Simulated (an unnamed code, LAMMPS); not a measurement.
# A vacancy of O at several sites of glassy 41CaO-59Al2O3 (mol %) (109 atoms): runs compared

At which site of glassy 41CaO-59Al2O3 (mol %) (109 atoms) does a vacancy of O cost least, and what about the site decides it?

Computed with the unnamed code: Kohn-Sham DFT, PBE, PAW (set soft_2), plane waves.

### 1. The cell as built

The cell holds 109 atoms: 12 Ca, 34 Al and 63 O. Its edges and angles: a = 10.766 Å, b = 10.766 Å, c = 10.766 Å, α = 90.0°, β = 90.0°, γ = 90.0°. 109 atoms (12 Ca, 34 Al, 63 O) placed at random at 3.15 g/cm³, melted at 4000 K for 10 ps at fixed volume with the Morse and Coulomb pair potential with partial charges (Pedone, Malavasi, Menziani, Cormack and Segre, J. Phys. Chem. B 110, 11780 (2006)). Quenched from 4000 K to 300 K at 10 K/ps and fixed volume, held 10 ps at zero pressure.

What the set-up can't give: The quench rate of 10 K/ps is many orders above laboratory rates, so the cell is likely richer in defects and strain than a real sample. The network of bonds at the start is that of the classical potential that made the cell, and needn't be the one that DFT or experiment would give. The Brillouin zone is sampled at Γ only, in a cell whose shortest periodic width is 11 Å.

### 2. The reference run

The reference is a single point at the end of the relaxation.

Every defect cell starts from the geometry of this run and is relaxed in the fixed cell.

Its input, with most atom lines left out:

```yaml
crystal:
  lattice:
    - [10.76636, 0.0, 0.0]
    - [0.0, 10.76636, 0.0]
    - [0.0, 0.0, 10.76636]
  atoms:
    - { symbol: Ca, position: [0.50311, 0.48687, 0.85204] }
    - { symbol: Ca, position: [0.7522, 0.98894, 0.01526] }
    - { symbol: Ca, position: [0.39729, 0.41637, 0.56179] }
    - { symbol: Ca, position: [0.65944, 0.23058, 0.75265] }
    - { symbol: Ca, position: [0.22533, 0.82529, 0.49341] }
    - { symbol: Ca, position: [0.84193, 0.73752, 0.51234] }
    - { symbol: Ca, position: [0.45267, 0.83706, 0.25368] }
    [... atom lines 8 to 109 left out ...]
kpoints:
  mp_grid: { grid: [1, 1, 1] }
hamiltonian:
  xc: pbe
scf:
  occupations: { method: fermi_dirac, width: 0.025 }
output:
  forces: true
  stress: true
  populations: true
  dos:
    method: { smearing: { sigma: 0.15 } }
    de: 0.1
    projected: { site_lists: { Al: [Al], Ca: [Ca], O: [O] } }
  eigenvalues: true
  write_density: true
  write_potential: true
  volumetric_format: npy
  elf: true
```

* free energy per atom: -697.1086 eV/atom
* r.m.s. force component: 0.00672 eV/Å
* pressure: 5.311 GPa

Filled and empty levels are parted by 3.80 eV (at Γ alone); a semilocal functional tends to put such gaps too low. In a disordered cell it changes from sample to sample, and tail or defect levels can set it.

### 3. The runs

Each row is one run, on 4 threads of Arm Neoverse V1, shared host. The free energy is the program's total, comparable only between runs with the same functional, potentials and atoms.

```
                                 run  atoms    outcome  ionic steps, all passes  free energy (eV)     time  host memory (GiB)
           Single point at the start    109  converged                        -        -75976.893     15 s                1.6
                          Relaxation    109  converged                       10        -75984.838    2 min                1.6
Single point at the relaxed geometry    109  converged                        -        -75984.838     26 s                1.7
             Vacancy of O, site O101    108  converged                        6        -75413.968  3.7 min                2.8
              Vacancy of O, site O96    108  converged                        7        -75413.975  4.5 min                2.8
              Vacancy of O, site O71    108  converged                        6        -75413.889  3.9 min                2.7
              Vacancy of O, site O74    108  converged                       12        -75414.035    7 min                2.7
             Vacancy of O, site O108    108  converged                        8        -75414.256  4.7 min                2.8
              Vacancy of O, site O51    108  converged                        8        -75414.014  4.5 min                2.7
```

In some runs the program notes that starting moments were not kept.

The surroundings of site O108, the cheapest one, after relaxation: 12 atoms, nearest first, with positions taken from that point. Atoms keep their numbers of the cell before the removal, where the removed atom was number 108.

```
atom      x      y      z  distance (Å)  bonds
Al22  -0.92   0.82  -0.83          1.48      3
Al16   0.01   0.99   1.73          1.99      4
 Ca3   2.20  -0.59  -0.02          2.27      5
 O50   1.28  -0.30   2.01          2.40      4
 O82  -1.39  -0.29   2.15          2.58      3
 O48  -2.06   1.54   0.41          2.61      4
 O66  -0.09   1.92  -1.91          2.71      3
Ca12  -1.52  -2.22  -0.39          2.72      4
O100   0.10  -1.81  -2.04          2.73      3
Al31  -0.02  -1.40   2.56          2.91      4
 O60  -2.01   0.03  -2.17          2.96      3
 O87   0.34   2.67   1.34          3.01      4
```

The column of bonds counts only the pairs O-Al within 2.38 Å, O-Ca within 2.83 Å; other neighbours, such as metal atoms beside each other in a compound, aren't counted, and periodic images can show an atom twice.

### 4. The sites compared

All these cells hold the same atoms, so their energies can be compared with no chemical potential.

```
site  neighbours  mean distance (Å)  atoms within 6 Å  energy over the best site (eV)  before relaxation (eV)  gain on relaxing (eV)
O108      Ca2Al2               2.12                78                            0.00                    0.00                   0.35
 O74         Al3               1.81                84                            0.22                    0.43                   0.56
 O51         Al3               1.91                78                            0.24                    0.25                   0.35
 O96      Ca3Al2               2.32                73                            0.28                    0.16                   0.23
O101         Al3               1.85                77                            0.29                    0.21                   0.27
 O71       CaAl2               2.03                79                            0.37                    0.16                   0.15
```

Neighbours are those of the relaxed host within 2.33 Å (O-Al), 2.83 Å (O-Ca); other pairs aren't counted.

### 5. Outcome

The cheapest site is O108 (4 neighbours, Ca2Al2); the dearest, O71 (3 neighbours, CaAl2), costs 0.37 eV more. By coordination the energies over the best site are 0.22 to 0.37 eV with 3 neighbours, 0.00 eV with 4 neighbours and 0.28 eV with 5 neighbours. Relaxation gains 0.15 to 0.56 eV and leaves the best site the same.

Caveats: Defects are neutral and interact with their images. The reference ran with fermi-dirac smearing of 0.025 eV, but 6 of the 6 defect cells with fermi-dirac smearing of 0.025 eV, spin polarised. In a disordered cell the relaxation can also rearrange atoms far from the site. In the spin-polarised runs the search for a state of lower energy was switched off. Only 6 of the 63 O sites were tried; unless symmetry makes the others alike to these, a cheaper one may exist. The pressure of 5.3 GPa says that the cell would expand at this level of theory.

The DFT runs together took 31 min of wall time.

[Logs are printed without paths, hosts, clocks, repeated set-up lines and the standing remarks that a program may print on its own settings, such as how far it seeks lower states.]

[Hosts, paths, dates, database ids (printed as entryN), source tags and the programs' standing remarks are cut or masked in the printed files.]
